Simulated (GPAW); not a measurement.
# CaS (Oldhamite): converging an optical spectrum

Which mesh, basis and number of bands does the spectrum of CaS (Oldhamite) need?

Main program and level: GPAW 26.7.0; DFT, PBE, plane-wave PAW (GPAW data sets), scalar-relativistic, RPA, optical limit.

Most raw output is cut from this account.

The database entry behind the starting cell differs from later determinations by our own check (0.1 to 0.3 % short, probably kX units), so it need not match the best structure at ambient conditions.

## Step 1: Starting point

It takes space group Fm-3m (No. 225, cubic). The conventional cell has a = 5.686 Å, b = 5.686 Å, c = 5.686 Å, α = 90.00°, β = 90.00°, γ = 90.00°. Nearest to Ca lie 6 S at 2.84 Å. Nearest to S lie 6 Ca at 2.84 Å. Farther neighbours and most contacts between anions are not listed.

## Step 2: Ground state

The self-consistent density comes first; it also tells whether there is a gap, which decides the occupations and the need for a Drude term.

File gs.py:

```python
from ase import Atoms
from ase.dft.bandgap import bandgap
from gpaw import GPAW, PW, FermiDirac

atoms = Atoms(['Ca', 'S'],
              cell=[[0.000000000000, 2.843000000000, 2.843000000000],
                    [2.843000000000, 0.000000000000, 2.843000000000],
                    [2.843000000000, 2.843000000000, 0.000000000000]],
              scaled_positions=[[0.000000000000, 0.000000000000, 0.000000000000],
                                [0.500000000000, 0.500000000000, 0.500000000000]],
              pbc=[True, True, True])
atoms.calc = GPAW(mode=PW(500), xc='PBE', kpts={'size': (7, 7, 7), 'gamma': True},
                  occupations=FermiDirac(0.05), maxiter=150, txt='gs.txt')
print('energy (eV)', atoms.get_potential_energy())
print('Fermi level (eV)', atoms.calc.get_fermi_level())
print('valence electrons', atoms.calc.get_number_of_electrons())
print('gap (eV)', bandgap(atoms.calc, output=None)[0])
print('direct gap (eV)', bandgap(atoms.calc, direct=True, output=None)[0])
atoms.calc.write('gs.gpw')
```

Command:

```sh
$ OMP_NUM_THREADS=1 python gs.py
```

The job ended after 6.1 s (1 thread of Arm Neoverse V1, shared host; peak memory 0.13 GiB).

There is a gap, 2.89 eV on this mesh (points off the mesh can give less), so no carriers' term is needed.

## Step 3: Bands for the response

At the fixed density, many empty bands are solved on the mesh of the response, since the spectrum sums over them.

File nscf.py:

```python
from ase.dft.bandgap import bandgap
from gpaw import GPAW, FermiDirac

calc = GPAW('gs.gpw').fixed_density(kpts={'size': (11, 11, 11), 'gamma': True}, nbands=51, convergence={'bands': 45},
                                    occupations=FermiDirac(0.001), txt='nscf.txt')
print('gap (eV)', bandgap(calc, output=None)[0])
print('direct gap (eV)', bandgap(calc, direct=True, output=None)[0])
print('top band over the Fermi level (eV)', min(calc.get_eigenvalues(kpt=k)[44] for k in range(len(calc.get_ibz_k_points()))) - calc.get_fermi_level())
calc.write('full.gpw', mode='all')
```

Command:

```sh
$ OMP_NUM_THREADS=1 python nscf.py
```

It took 85 s on 1 thread; peak memory 0.2 GiB.

## Step 4: Dielectric function, RPA

Local fields let the induced charge screen the field inside the cell, which as a rule lowers ε, most along directions where the density is uneven.

File df.py:

```python
from gpaw.response.df import DielectricFunction

df = DielectricFunction('full.gpw', frequencies={'type': 'nonlinear', 'domega0': 0.03, 'omega2': 8},
                        ecut=60,
                        eta=0.15,
                        nbands=45,
                        txt='df.txt')
for direction in ['x']:
    df.get_dielectric_function(xc='RPA', direction=direction, filename=f'df_{direction}.csv')
```

Command:

```sh
$ OMP_NUM_THREADS=1 python df.py
```

The job ended after 12 s (1 thread; peak memory 0.28 GiB).

The Im ε, E ∥ x has structure finer than the step of the table below, so its rows give means over 0.5 eV, whole bins alone (the curve runs from 0 to 15.0 eV). Peaks (eV: height): 5.32: 5.26, 5.92: 6.17, 6.60: 5.80, 7.79: 5.87.

Values under the direct gap are tails of Lorentzian lines. The Im ε, E ∥ x by photon energy; means over each step:

photon energy (eV), Im ε, E ∥ x and a bar:
```
      0.5       0.02 
      1.0       0.03 
      1.5       0.06 
      2.0       0.10 
      2.5       0.17 #
      3.0       0.53 ###
      3.5       1.77 #########
      4.0       3.07 ################
      4.5       3.96 #####################
      5.0       4.81 #########################
      5.5       4.85 #########################
      6.0       5.74 ##############################
      6.5       5.40 ############################
      7.0       5.10 ###########################
      7.5       5.56 #############################
      8.0       4.85 #########################
      8.5       3.87 ####################
      9.0       3.04 ################
      9.5       2.07 ###########
     10.0       1.41 #######
     10.5       1.37 #######
     11.0       1.36 #######
     11.5       1.53 ########
     12.0       1.81 #########
     12.5       1.68 #########
     13.0       1.20 ######
     13.5       0.99 #####
     14.0       0.85 ####
     14.5       0.80 ####
```

## Step 5: K-mesh of the sum at mesh points

A plain sum over mesh points converges slowly, because sharp features of the joint density of states are sampled at few places.

Changes to df.py since step 4:

```diff
@@ -5,3 +5,3 @@
                         eta=0.15,
-                        nbands=45,
+                        nbands=32,
                         txt='df.txt')
```

Each run of this series follows a band step on its own mesh, and only the first axis is run.

| k-mesh of the sum at mesh points | electronic dielectric constant ε∞, mean over x, y and z (by symmetry where fewer were run) | against the last (%) | curve against the last (%) | time | memory (GiB) |
| --- | --- | --- | --- | --- | --- |
| 4×4×4 | 4.954 | +7.89 | 35.0 | 13 s | 0.27 |
| 6×6×6 | 4.639 | +1.05 | 18.8 | 22 s | 0.27 |
| 7×7×7 | 4.606 | +0.32 | 9.3 | 27 s | 0.27 |
| 11×11×11 | 4.591 | +0.00 | 0.0 | 98 s | 0.28 |

The curve's departure is the area between Im ε of a run and of the last, over the area under the last, as far as both reach. Times are for 1 thread of Arm Neoverse V1, shared host, the bands' step included.

The Im ε has structure finer than the step of the table below, so its rows give means over 0.5 eV, whole bins alone (the curve runs from 0 to 15.0 eV). Peaks (eV: height): 4×4×4 3.68: 4.86, 4.20: 4.08, 4.89: 10.7, 5.71: 8.23, 6.99: 6.77, 8.27: 7.72, 12.50: 2.89; 7×7×7 5.97: 6.91, 7.73: 5.95; 11×11×11 5.32: 5.26, 5.92: 6.17, 6.60: 5.80, 7.79: 5.87.

The runs together. Im ε against photon energy; means over each step:

```
photon energy (eV)   4×4×4   7×7×7  11×11×11
               0.5  0.0212  0.0163    0.0159
               1.0  0.0463  0.0351    0.0341
               1.5  0.0820  0.0603    0.0581
               2.0   0.146   0.101    0.0956
               2.5   0.325   0.192     0.173
               3.0    1.82   0.748     0.530
               3.5    3.37    1.71      1.77
               4.0    3.21    3.28      3.07
               4.5    3.71    3.61      3.96
               5.0    7.42    4.67      4.81
               5.5    4.74    5.01      4.85
               6.0    4.17    6.26      5.74
               6.5    4.32    4.81      5.40
               7.0    5.32    5.12      5.10
               7.5    4.35    5.76      5.56
               8.0    6.34    4.82      4.85
               8.5    4.99    3.71      3.87
               9.0    2.91    3.24      3.04
               9.5    1.24    1.94      2.07
              10.0    1.61    1.53      1.41
              10.5    1.33    1.32      1.37
              11.0   0.686    1.23      1.36
              11.5    1.16    1.69      1.53
              12.0    1.88    1.77      1.81
              12.5    2.75    1.61      1.68
              13.0    1.74    1.21      1.20
              13.5   0.781    1.03     0.986
              14.0   0.687   0.786     0.853
              14.5   0.520   0.815     0.802
```

From 7×7×7 on, the result stays within 1 % of the last run, at 27 % of its time. The curve still moves by 9 % between the last two runs.

## Step 6: Number of bands

Each empty band adds transitions at higher energy and a little to the static response.

Changes to df.py since step 5:

```diff
@@ -5,3 +5,3 @@
                         eta=0.15,
-                        nbands=32,
+                        nbands=11,
                         txt='df.txt')
```

The other runs of the series differ from it in this setting alone.

```csv
number of bands,"electronic dielectric constant ε∞, mean over x, y and z (by symmetry where fewer were run)",against the last (%),time,memory (GiB)
11 bands,3.598,-21.62,90 s,0.27
14 bands,4.415,-3.84,91 s,0.27
19 bands,4.544,-1.02,92 s,0.27
30 bands,4.582,-0.20,94 s,0.28
45 bands,4.591,+0.00,98 s,0.28
```

Times are for 1 thread of Arm Neoverse V1, shared host, the bands' step included.

The runs together. Table of Im ε by photon energy; read off at these points:

```csv
photon energy (eV),11 bands,19 bands,45 bands
0.0,0,0,0
0.2,0.00552,0.00611,0.00622
0.4,0.0112,0.0123,0.0126
0.6,0.0171,0.0188,0.0192
0.8,0.0234,0.0258,0.0262
1.0,0.0303,0.0333,0.0339
1.2,0.0380,0.0417,0.0424
1.4,0.0468,0.0512,0.0522
1.6,0.0572,0.0624,0.0635
1.8,0.0698,0.0758,0.0772
2.0,0.0857,0.0924,0.0943
2.2,0.106,0.114,0.116
2.4,0.135,0.144,0.147
2.6,0.179,0.189,0.193
2.8,0.255,0.266,0.272
3.0,0.432,0.443,0.455
3.2,0.885,0.896,0.920
3.4,1.43,1.45,1.49
3.6,2.02,2.03,2.09
3.8,2.41,2.42,2.50
4.0,3.03,3.04,3.12
4.2,3.43,3.47,3.54
4.4,3.54,3.62,3.69
```

From 30 bands on, the result stays within 1 % of the last run, at 97 % of its time.

## Step 7: Local-field cutoff

This series holds local fields. The dielectric matrix grows with this cutoff, and its cost grows faster.

File df.py:

```python
from gpaw.response.df import DielectricFunction

df = DielectricFunction('full.gpw', frequencies={'type': 'nonlinear', 'domega0': 0.03, 'omega2': 8},
                        ecut=10,
                        eta=0.15,
                        nbands=45,
                        txt='df.txt')
for direction in ['x']:
    df.get_dielectric_function(xc='RPA', direction=direction, filename=f'df_{direction}.csv')
```

The other runs of the series differ from it in this setting alone.

```
local-field cutoff  electronic dielectric constant ε∞, mean over x, y and z (by symmetry where fewer were run)  against the last (%)  main peak (eV)  curve against the last (%)     time  memory (GiB)
             10 eV                                                                                       5.398                +18.04            5.88                        23.4     97 s           0.2
             20 eV                                                                                       4.704                 +2.86            5.92                         4.3     97 s           0.2
             40 eV                                                                                       4.694                 +2.64            5.93                         5.4     98 s          0.21
             60 eV                                                                                       4.591                 +0.39            5.93                         0.8     98 s          0.28
            100 eV                                                                                       4.576                 +0.05            5.93                         0.1  1.7 min           0.5
            150 eV                                                                                       4.573                 +0.00            5.93                         0.0  1.8 min          0.97
```

Times are for 1 thread of Arm Neoverse V1, shared host, the bands' step included.

The runs together. The Im ε by photon energy; read off at these points:

```csv
photon energy (eV),10 eV,60 eV,150 eV
0.000,0,0,0
0.250,0.0102,0.00779,0.00775
0.500,0.0207,0.0158,0.0158
0.750,0.0319,0.0244,0.0243
1.000,0.0444,0.0339,0.0337
1.250,0.0586,0.0447,0.0445
1.500,0.0757,0.0576,0.0574
1.750,0.0969,0.0735,0.0732
2.000,0.125,0.0943,0.0939
2.250,0.164,0.123,0.123
2.500,0.224,0.167,0.167
2.750,0.333,0.247,0.246
3.000,0.619,0.455,0.454
3.250,1.44,1.05,1.04
3.500,2.58,1.84,1.84
3.750,3.38,2.37,2.37
4.000,4.33,3.12,3.11
4.250,4.71,3.54,3.53
4.500,5.34,4.04,4.03
4.750,5.50,4.25,4.23
5.000,6.37,4.94,4.91
5.250,6.68,5.20,5.17
5.500,5.88,4.63,4.59
5.750,7.23,5.30,5.23
5.867,7.99,6.08,6.01
5.918,7.92,6.17,6.10
6.000,7.63,6.07,6.02
6.250,6.46,5.05,4.99
6.500,7.41,5.54,5.46
6.548,7.58,5.74,5.67
6.750,7.06,5.53,5.47
7.000,6.16,4.96,4.91
7.250,6.54,5.11,5.04
7.381,6.94,5.57,5.49
7.500,6.69,5.61,5.55
7.750,6.53,5.81,5.77
8.000,4.92,4.77,4.78
8.250,4.39,4.01,4.01
8.500,4.04,3.83,3.86
8.750,3.46,3.54,3.57
9.000,2.93,2.99,3.02
9.250,2.60,2.68,2.72
9.500,1.95,2.06,2.09
9.750,1.52,1.47,1.49
10.000,1.69,1.46,1.47
10.250,1.76,1.34,1.36
10.500,1.77,1.39,1.40
10.750,1.88,1.42,1.43
11.000,1.80,1.34,1.36
11.250,2.21,1.36,1.35
11.500,2.26,1.58,1.57
11.750,2.33,1.58,1.56
11.866,2.43,1.74,1.72
12.000,2.28,1.85,1.83
12.250,1.86,1.88,1.87
12.500,1.57,1.69,1.69
12.750,1.18,1.39,1.39
13.000,1.14,1.20,1.20
13.250,1.01,1.07,1.07
13.500,0.983,0.998,0.994
13.750,0.954,0.877,0.869
14.000,0.971,0.866,0.856
14.250,0.840,0.805,0.795
14.500,0.810,0.803,0.792
14.750,0.692,0.810,0.801
```

From 60 eV on, the result stays within 1 % of the last run, at 91 % of its time. The whole curve is within 5 % from 60 eV on. The first run holds no local fields at all, since the cutoff lies under the shortest reciprocal vector.

## Step 8: Results

```
k-mesh of the sum at mesh points : 7×7×7 (4.606, 27 s)
number of bands                  : 30 bands (4.582, 94 s)
local-field cutoff               : 60 eV (4.591, 98 s)
```

What this shows: Settings that hold the static response within 1 %: number of bands: 30 bands; local-field cutoff: 60 eV; k-mesh of the sum at mesh points: 7×7×7. The static response is most sensitive to the number of bands, where the cheapest run is off by 21.6 %. For the whole curve within 5 %: local-field cutoff: 60 eV. Converging each setting alone doesn't prove that they hold together. Convergence concerns the numerics only. Excitons and phonon-assisted transitions are missing; PBE gaps are as a rule too small, which pulls the onset down and ε∞ up. The sum runs over mesh points, so small or evenly spaced maxima can still be ripples of the mesh.

[Machine, clock and banner lines and Python warnings are left out of the logs.]

[Logs are printed without paths, hosts, clocks, repeated set-up lines and the standing remarks that a program may print on its own settings, such as how far it seeks lower states.]

[Hosts, paths, dates, database ids (printed as entryN), source tags and the programs' standing remarks are cut or masked in the printed files.]
